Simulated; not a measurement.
# Ga2Se3 (Cc): G0W0 under other settings

Aim: change settings of a G0W0 run on Ga2Se3 (Cc) and see what moves.

Calculated with an electronic-structure code; G0W0 on LDA, plane waves, PAW; PAW set soft_1.

**1. The structure**

The structure is monoclinic, space group Cc (No. 9). Conventional cell: a = 6.660 Å, b = 11.650 Å, c = 6.660 Å, α = 90.00°, β = 108.12°, γ = 90.00°. Ga has 4 Se at 2.32 to 2.47 Å nearest. Ga has 4 Se at 2.34 to 2.48 Å nearest. Nearest to Se lie 3 Ga at 2.47 Å. Nearest to Se lie 3 Ga at 2.42 to 2.48 Å. Se has 2 Ga at 2.32 to 2.34 Å nearest. Farther neighbours and most contacts between anions are not listed.

The cell and positions come from the Crystallography Open Database and are kept as given unless a step says otherwise.

**2. The base run: 2×2×2 mesh, 557 empty bands, screening to 100 eV, PAW set soft_1 files**

Now the one-shot GW correction: screening in the RPA, then the self-energy of the levels asked for. This step takes PAW set soft_1 files.

input.yaml

```yaml
crystal:
  lattice:
    - [3.33, -5.825, 0.0]
    - [3.33, 5.825, 0.0]
    - [-2.0713146338, 0.0, 6.3297121331]
  atoms:
    - { symbol: Ga, position: [0.2131, 0.7267, 0.9967] }
    - { symbol: Ga, position: [0.7267, 0.2131, 0.4967] }
    - { symbol: Ga, position: [0.5798, 0.4202, 0.0] }
    - { symbol: Ga, position: [0.4202, 0.5798, 0.5] }
    - { symbol: Se, position: [0.6161, 0.1017, 0.1073] }
    - { symbol: Se, position: [0.1017, 0.6161, 0.6073] }
    - { symbol: Se, position: [0.2504, 0.414, 0.1116] }
    - { symbol: Se, position: [0.414, 0.2504, 0.6116] }
    - { symbol: Se, position: [0.9481, 0.7895, 0.1368] }
    - { symbol: Se, position: [0.7895, 0.9481, 0.6368] }
kpoints:
  mp_grid: { grid: [2, 2, 2] }
hamiltonian:
  xc: lda
  pseudopotentials: { kind: paw, paw: { folder: soft_1 }, xc_functional: pbe }
scf:
  occupations: { method: fixed }
gw:
  n_empty_bands: 557
  ecut_chi: 100
  qp_bands: [v3, c3]
  qp_kpoints: band_edges
  screening: { model: contour_deformation }
```

The run is started by

```console
$ dft run input.yaml --threads 4 --pin off --max-ram 138240MiB --backend cuda --events-out ev --progress --plain --runs-dir out --devices 1 --max-vram 26GiB
```

Numbers of over 12 decimals in the logs are rounded to 6 here.

The program printed:

```text
GPUs: using 1 of 1 available (devices: 1).
Engine: dft, x86_64-unknown-linux-gnu
Pseudopotentials: kind: paw
Pseudopotential: Ga, paw, valence charge 13, recommended cutoff 420 eV (normal), soft_1/Ga.paw
Pseudopotential: Se, paw, valence charge 16, recommended cutoff 420 eV (normal), soft_1/Se.paw
Functional definition: SPW92
  exchange = slater_x
  correlation = pw_c
concurrent solve slots: 3 of 4 are kept, ahead of what memory takes: no pass of the eigensolver takes more rounds on 3
device memory: the entry about to start is reckoned to put 4.4 GiB on a device that reports 43.5 GiB free (of which the cap on the GPU budget leaves the run 26.0 GiB)
GPU FFT provider: cuFFT
GPU libraries: cuBLAS 13.8.2, cuFFT 12.4.0, cuSOLVER 12.3.4
Crystal: 10 atoms, lattice volume = 245.558 Å³
Basis set: ecut = 420 eV, 4803 PW (Γ)
Bands: 89, of which v1, the nominal top of the filled ones, is band 74 counted from 1 (73 counted from 0)
Symmetry: 2 space group operations
Space group: Cc (ITA 9), of the structure as read, at distance tolerance 6.3e-5 Å
k-points: 6 of 8
Non-local potential: Ga, projectors of the file, l = 0: 2, l = 1: 2, l = 2: 3, l = 3: 1
Non-local potential: Se, projectors of the file, l = 0: 2, l = 1: 2, l = 2: 3, l = 3: 1
PAW form: soft (Blöchl's): semilocal exchange-correlation on the pseudo side does not see the compensation charge
PAW frozen core: Ga, regenerated for the run's functional, and the local potential with it (the file was generated under x = pbe(κ = 0.804, μ = 0.219515), c = pbe(β = 0.066725))
PAW frozen core: Se, regenerated for the run's functional, and the local potential with it (the file was generated under x = pbe(κ = 0.804, μ = 0.219515), c = pbe(β = 0.066725))
PAW one-centre angular grid: Ga, 590 points (default); XC on 64 Gauss nodes
PAW one-centre angular grid: Se, 590 points (default); XC on 64 Gauss nodes
Initial density: superposition of atomic densities (chi_scale 0.1, normalization cell, long waves kept (reshape's long-wave potential 0.06 eV rms))
Initial wavefunctions: pseudopotential atomic-orbital guess
GPU buffer pool allocated for 91125 grid points (all kernels)
GPU transforms: local potential and band sums: pruned to the plane-wave sphere, on 45×45×45
Functional: x = slater, c = lda
SCF iter   1: F=—  HF=-47135.057170 eV  |F-HF|=—  |Δ(HF+E_count)|=         —  Δρ=5.39e-2  dr2=6.34e0  ethr=3.10e-3  ⟨swp⟩=4.3  Hψ=1639  notcnv=0  defer=77
preconditioner: auto → Resta (q_TF=auto, 2.508 Å⁻¹)  ε∞=3.1  [insulator: Δε(μ)=0.953 eV  Ē_g=15.196 eV  n_scr=64 (ndim 8)  ℏωp=22.2 eV  f_vac=0.016  ε∞_Penn≈3.1]
SCF iter   2: F=—  HF=-47133.235446 eV  |F-HF|=—  |Δ(HF+E_count)|=    1.82e0  Δρ=2.22e-2  dr2=8.97e-1  ethr=3.10e-3  ⟨swp⟩=2.0  Hψ=908  notcnv=0  defer=68
[...]
NSCF: frozen V_eff on 1 k-points
SCF converged after 10 iterations
Free energy (F): -47132.699844 eV
Harris-Foulkes:  -47132.699844 eV  (|F-HF|=4.51e-10)
Internal energy: -47132.699844 eV  (E = F + TS)
E sigma→0 (E₀):  -47132.699844 eV
Fermi energy:    6.523452 eV
--- Per-component energies (eV) ---
  E_band       = -2747.432410
  E_kinetic    = 1114.520836
  E_local      = -23004.440634  (includes V_loc(G=0)·N_el)
  E_nonlocal   = -2465.098676
  E_hartree    = 12593.875420
  E_xc         = -758.751613
  E_vxc        = -766.461892  (∫ρ·V_xc dr)
  E_paw        = -19941.185069  (= ΣΔE_a)
  E_vpaw       = -2813.701982  (= ΣTr[D̂ρ^β])
  E_aug_tail   = -0.003135  (compensation charges beyond the density's cutoff)
  E_ewald      = -14691.835058
  E_core_change = 20.218085  (= ΣΔE_core)
  E_smearing   = -0.000000  (= −TS)
  E_closure    = -0.000000  (closes the sum)
  Σ components = -47132.699844   (vs F -47132.699844, Δ=0.00e0)
--- Band table (eV; the first three rows and the last of 6) ---
  k-point 0: bands = [... 70 lower, 5.5340, 6.0110, 6.3323, 6.5235, 7.5012, 8.1169, 8.9130, 9.3768, ... 11 higher]
  k-point 1: bands = [... 70 lower, 5.5777, 5.5777, 6.1077, 6.1077, 8.5353, 8.5353, 9.1811, 9.1811, ... 11 higher]
  k-point 2: bands = [... 70 lower, 4.8549, 5.0578, 5.5858, 6.3303, 8.8471, 9.0005, 9.1041, 9.6574, ... 11 higher]
  k-point 5: bands = [... 70 lower, 4.7636, 4.7636, 5.6638, 5.6638, 9.0590, 9.0590, 9.2421, 9.2421, ... 11 higher]
--- G₀W₀: contour deformation, 7 samples at zero and on the imaginary axis and 1 off it, 8 q-points, 557 empty bands' worth ---
  eigenvalues of the whole cell's RPA ε∞ on this k-mesh (on a slab, of 1 + 4πα/V) = 13.1697, 15.1632, 20.5137; static W/v taken at q = 0 is 0.062206
  bands read: the sum over 631 bands ends inside a degenerate multiplet in 2 slots, whose members it reads at an even weight; the widest, k=1: bands 631 to 632 (counted from 1) at 1/2 each
  gw.qp_kpoints: band_edges: 6 of 6 stored k-points solved, in 1 pass; an edge of the gap read off the rows below is read off those points alone
    ik  band        ε_KS         Σx   Σc(E_QP)       V_xc       Z   E_QP_lin       E_QP  E_QP is
     0    72      6.0110   -18.5813     1.9168   -16.3620  0.7322     5.7048     5.7086  root
     0    73      6.3323   -18.2063     1.9782   -15.9099  0.7265     6.0097     6.0142  root
     0    74      6.5235   -18.0978     2.0345   -15.7292  0.7242     6.1843     6.1894  root
     0    75      7.5012   -10.3650    -3.8674   -14.8601  0.7525     8.1492     8.1289  root
     0    76      8.1169    -9.6685    -3.9631   -14.2182  0.7513     8.7210     8.7036  root
     0    77      8.9130    -8.3606    -4.1898   -13.0355  0.7502     9.4097     9.3981  root
     1    72      5.5777   -18.1804     2.0332   -15.8281  0.7280     5.2542     5.2586  root
     1    73      6.1077   -17.8183     2.1344   -15.3366  0.7202     5.7546     5.7605  root
[...]
5    74      5.6638   -17.0760     2.3019   -14.4064  0.7073     5.2887     5.2961  root
     5    75      9.0590    -9.4033    -4.1140   -14.0673  0.7474     9.6247     9.6090  root
     5    76      9.0590    -9.4033    -4.1140   -14.0673  0.7474     9.6247     9.6090  root
     5    77      9.2421   -10.3396    -4.1430   -15.0617  0.7405     9.8391     9.8213  root
```

Wall time 14 s (1 × NVIDIA H100 80GB HBM3 (shared by 3 runs) with 4 threads of AMD EPYC 7R13 (Zen 3), shared host); peak memory 1.8 GiB.

In the SCF lines HF is the Harris–Foulkes energy and dr2 the Hartree energy of the density residual, in eV; the loop may stop once dr2 is under the threshold and the program's other checks hold. Hψ counts applications of the Hamiltonian.

This step gave:

* bands summed: 631
* RPA ε∞ on this mesh (eigenvalues): 13.17, 15.16, 20.51
* plane waves in the screening matrix: 577
* q-points in the mesh: 8
* G0W0 gap on the mesh: 1.939 eV
* k of the valence top: 0, 0, 0
* k of the conduction bottom: 0, 0, 0
* starting gap on the mesh: 0.9778 eV
* Z at the valence top: 0.7242
* Z at the conduction bottom: 0.7525
* least direct G0W0 gap on the computed points: 1.939 eV

The gap on the mesh goes from 0.98 eV to 1.94 eV, a correction of +0.96 eV. Between the two edge states, bare exchange in place of the xc potential would open the gap by 6.86 eV, and correlation takes back 5.90 eV.

**3. Variant: coarser q mesh**

Changes to input.yaml since step 2:

```diff
@@ -29 +29,2 @@
   screening: { model: contour_deformation }
+  q_mesh: [1, 1, 1]
```

The program printed:

```text
GPUs: using 1 of 1 available (devices: 1).
[...]
GPU FFT provider: cuFFT
GPU libraries: cuBLAS 13.8.2, cuFFT 12.4.0, cuSOLVER 12.3.4
Crystal: 10 atoms, lattice volume = 245.558 Å³
Basis set: ecut = 420 eV, 4803 PW (Γ)
Bands: 89, of which v1, the nominal top of the filled ones, is band 74 counted from 1 (73 counted from 0)
Symmetry: 2 space group operations
[...]
k-points: 6 of 8
[...]
GPU buffer pool allocated for 91125 grid points (all kernels)
[...]
SCF iter   1: F=—  HF=-47135.057170 eV  |F-HF|=—  |Δ(HF+E_count)|=         —  Δρ=5.39e-2  dr2=6.34e0  ethr=3.10e-3  ⟨swp⟩=4.3  Hψ=1639  notcnv=0  defer=77
[...]
SCF iter  10: F=-47132.699844 eV  HF=-47132.699844 eV  |F-HF|=4.51e-10  |Δ(HF+E_count)|=   5.38e-8  Δρ=2.41e-6  dr2=1.31e-8  ethr=6.76e-11  ⟨swp⟩=10.3  Hψ=2470  notcnv=0
SCF 1 converged in 10 iterations: F = -47132.699844 eV  dr2 = 1.31e-8
[...]
NSCF: frozen V_eff on 6 k-points
[...]
G₀W₀ screening: q 1/1
[... further progress lines ...]
[...]
SCF converged after 10 iterations
Free energy (F): -47132.699844 eV
[...]
Internal energy: -47132.699844 eV  (E = F + TS)
E sigma→0 (E₀):  -47132.699844 eV
Fermi energy:    6.523452 eV
[...]
--- Band table (eV; the first three rows and the last of 6) ---
  k-point 0: bands = [... 70 lower, 5.5340, 6.0110, 6.3323, 6.5235, 7.5012, 8.1169, 8.9130, 9.3768, ... 11 higher]
  k-point 1: bands = [... 70 lower, 5.5777, 5.5777, 6.1077, 6.1077, 8.5353, 8.5353, 9.1811, 9.1811, ... 11 higher]
  k-point 2: bands = [... 70 lower, 4.8549, 5.0578, 5.5858, 6.3303, 8.8471, 9.0005, 9.1041, 9.6574, ... 11 higher]
  k-point 5: bands = [... 70 lower, 4.7636, 4.7636, 5.6638, 5.6638, 9.0590, 9.0590, 9.2421, 9.2421, ... 11 higher]
[...]
0    72      6.0110   -19.5733     2.9195   -16.3620  0.6906     5.7135     5.7194  root
     0    73      6.3323   -19.0601     2.8673   -15.9099  0.6879     6.0439     6.0495  root
     0    74      6.5235   -18.9268     2.8999   -15.7292  0.6865     6.2196     6.2258  root
     0    75      7.5012    -9.3676    -4.9579   -14.8601  0.7051     8.0594     8.0358  root
     0    76      8.1169    -8.8941    -4.8639   -14.2182  0.7049     8.5933     8.5770  root
     0    77      8.9130    -7.6662    -5.0045   -13.0355  0.7052     9.2875     9.2777  root
     1    72      5.5777   -18.9670     2.8692   -15.8281  0.6896     5.3030     5.3080  root
     1    73      6.1077   -18.5990     2.9570   -15.3366  0.6855     5.7956     5.8023  root
[...]
5    74      5.6638   -17.5810     2.8879   -14.4064  0.6844     5.3711     5.3771  root
     5    75      9.0590    -8.7855    -4.8747   -14.0673  0.7064     9.4785     9.4661  root
     5    76      9.0590    -8.7855    -4.8747   -14.0673  0.7064     9.4785     9.4661  root
     5    77      9.2421    -9.6783    -4.9264   -15.0617  0.7038     9.7154     9.6992  root
```

It took 12 s on 1 × NVIDIA H100 80GB HBM3 (shared by 3 runs) with 4 threads; peak memory 1.5 GiB; 18 s of CPU time.

Against the base:

```tsv
setting	base	variant
q mesh	-	[1, 1, 1]
```

```tsv
quantity	variant	base
starting gap on the mesh	0.978	0.978
G0W0 gap on the mesh	1.810	1.939
least direct G0W0 gap on the computed points	1.810	1.939
Z at the valence top	0.687	0.724
Z at the conduction bottom	0.705	0.753
```

**4. Variant: larger pair-density box**

Changes to input.yaml since step 3:

```diff
@@ -29,2 +29,2 @@
   screening: { model: contour_deformation }
-  q_mesh: [1, 1, 1]
+  ecutfock_ratio: 2
```

The program printed:

```text
GPUs: using 1 of 1 available (devices: 1).
[...]
GPU FFT provider: cuFFT
GPU libraries: cuBLAS 13.8.2, cuFFT 12.4.0, cuSOLVER 12.3.4
Crystal: 10 atoms, lattice volume = 245.558 Å³
Basis set: ecut = 420 eV, 4803 PW (Γ)
Bands: 89, of which v1, the nominal top of the filled ones, is band 74 counted from 1 (73 counted from 0)
Symmetry: 2 space group operations
[...]
k-points: 6 of 8
[...]
GPU buffer pool allocated for 91125 grid points (all kernels)
[...]
SCF iter   1: F=—  HF=-47135.057170 eV  |F-HF|=—  |Δ(HF+E_count)|=         —  Δρ=5.39e-2  dr2=6.34e0  ethr=3.10e-3  ⟨swp⟩=4.3  Hψ=1639  notcnv=0  defer=77
[...]
SCF iter  10: F=-47132.699844 eV  HF=-47132.699844 eV  |F-HF|=4.51e-10  |Δ(HF+E_count)|=   5.38e-8  Δρ=2.41e-6  dr2=1.31e-8  ethr=6.76e-11  ⟨swp⟩=10.3  Hψ=2470  notcnv=0
SCF 1 converged in 10 iterations: F = -47132.699844 eV  dr2 = 1.31e-8
[...]
G₀W₀ screening: q 1/6
[... further progress lines ...]
[...]
SCF converged after 10 iterations
Free energy (F): -47132.699844 eV
[...]
Internal energy: -47132.699844 eV  (E = F + TS)
E sigma→0 (E₀):  -47132.699844 eV
Fermi energy:    6.523452 eV
[...]
--- Band table (eV; the first three rows and the last of 6) ---
  k-point 0: bands = [... 70 lower, 5.5340, 6.0110, 6.3323, 6.5235, 7.5012, 8.1169, 8.9130, 9.3768, ... 11 higher]
  k-point 1: bands = [... 70 lower, 5.5777, 5.5777, 6.1077, 6.1077, 8.5353, 8.5353, 9.1811, 9.1811, ... 11 higher]
  k-point 2: bands = [... 70 lower, 4.8549, 5.0578, 5.5858, 6.3303, 8.8471, 9.0005, 9.1041, 9.6574, ... 11 higher]
  k-point 5: bands = [... 70 lower, 4.7636, 4.7636, 5.6638, 5.6638, 9.0590, 9.0590, 9.2421, 9.2421, ... 11 higher]
[...]
0    72      6.0110   -18.5813     1.9168   -16.3620  0.7322     5.7048     5.7086  root
     0    73      6.3323   -18.2063     1.9782   -15.9099  0.7265     6.0097     6.0142  root
     0    74      6.5235   -18.0978     2.0345   -15.7292  0.7242     6.1843     6.1894  root
     0    75      7.5012   -10.3650    -3.8674   -14.8601  0.7525     8.1492     8.1289  root
     0    76      8.1169    -9.6685    -3.9631   -14.2182  0.7513     8.7210     8.7036  root
     0    77      8.9130    -8.3606    -4.1898   -13.0355  0.7502     9.4097     9.3981  root
     1    72      5.5777   -18.1804     2.0332   -15.8281  0.7280     5.2542     5.2586  root
     1    73      6.1077   -17.8183     2.1344   -15.3366  0.7202     5.7546     5.7605  root
[...]
5    74      5.6638   -17.0760     2.3019   -14.4064  0.7073     5.2887     5.2961  root
     5    75      9.0590    -9.4033    -4.1140   -14.0673  0.7474     9.6247     9.6090  root
     5    76      9.0590    -9.4033    -4.1140   -14.0673  0.7474     9.6247     9.6090  root
     5    77      9.2421   -10.3396    -4.1430   -15.0617  0.7405     9.8391     9.8213  root
```

It took 14 s on 1 × NVIDIA H100 80GB HBM3 (shared by 3 runs) with 4 threads; peak memory 1.9 GiB.

The G0W0 gap on the mesh is 1.939 eV.

Against the base:

```tsv
setting	base	variant
ecutfock ratio	-	2
```

```tsv
quantity	variant	base
starting gap on the mesh	0.978	0.978
G0W0 gap on the mesh	1.939	1.939
least direct G0W0 gap on the computed points	1.939	1.939
Z at the valence top	0.724	0.724
Z at the conduction bottom	0.753	0.753
```

**5. What came out**

```json
{
 "base": "1.94 eV, 14 s",
 "coarser q mesh": "1.81 eV, 12 s",
 "larger pair-density box": "1.94 eV, 14 s"
}
```

What this shows: Coarser q mesh: the gap moves by −0.13 eV; such settings are too crude to quote. Larger pair-density box: the gap moves by +0.00 eV. All runs here use a coarse mesh and modest cutoffs; they test settings and are not final values. The 2×2×2 mesh is coarse for this cell (its supercell is 13 Å along the shortest edge). The RPA ε∞ on it, from the LDA start, is 13.17, 15.16 and 20.51; such meshes misread the long-range screening, most where the gap is narrow. The many-body steps are scalar-relativistic: spin-orbit coupling is not in them.

[Paths, hosts, dates, memory and timing lines, banners, echoed tables and standing remarks are left out of the program output.]

[Logs are printed without paths, hosts, clocks, repeated set-up lines and the standing remarks that a program may print on its own settings, such as how far it seeks lower states.]

[Runs of the session that timed out or met a known fault of the program may be left out.]

[Cells called generated may have been cut or substituted from an entry of the Crystallography Open Database or the Materials Project.]

[Hosts, paths, dates, database ids (printed as entryN), source tags and the programs' standing remarks are cut or masked in the printed files.]
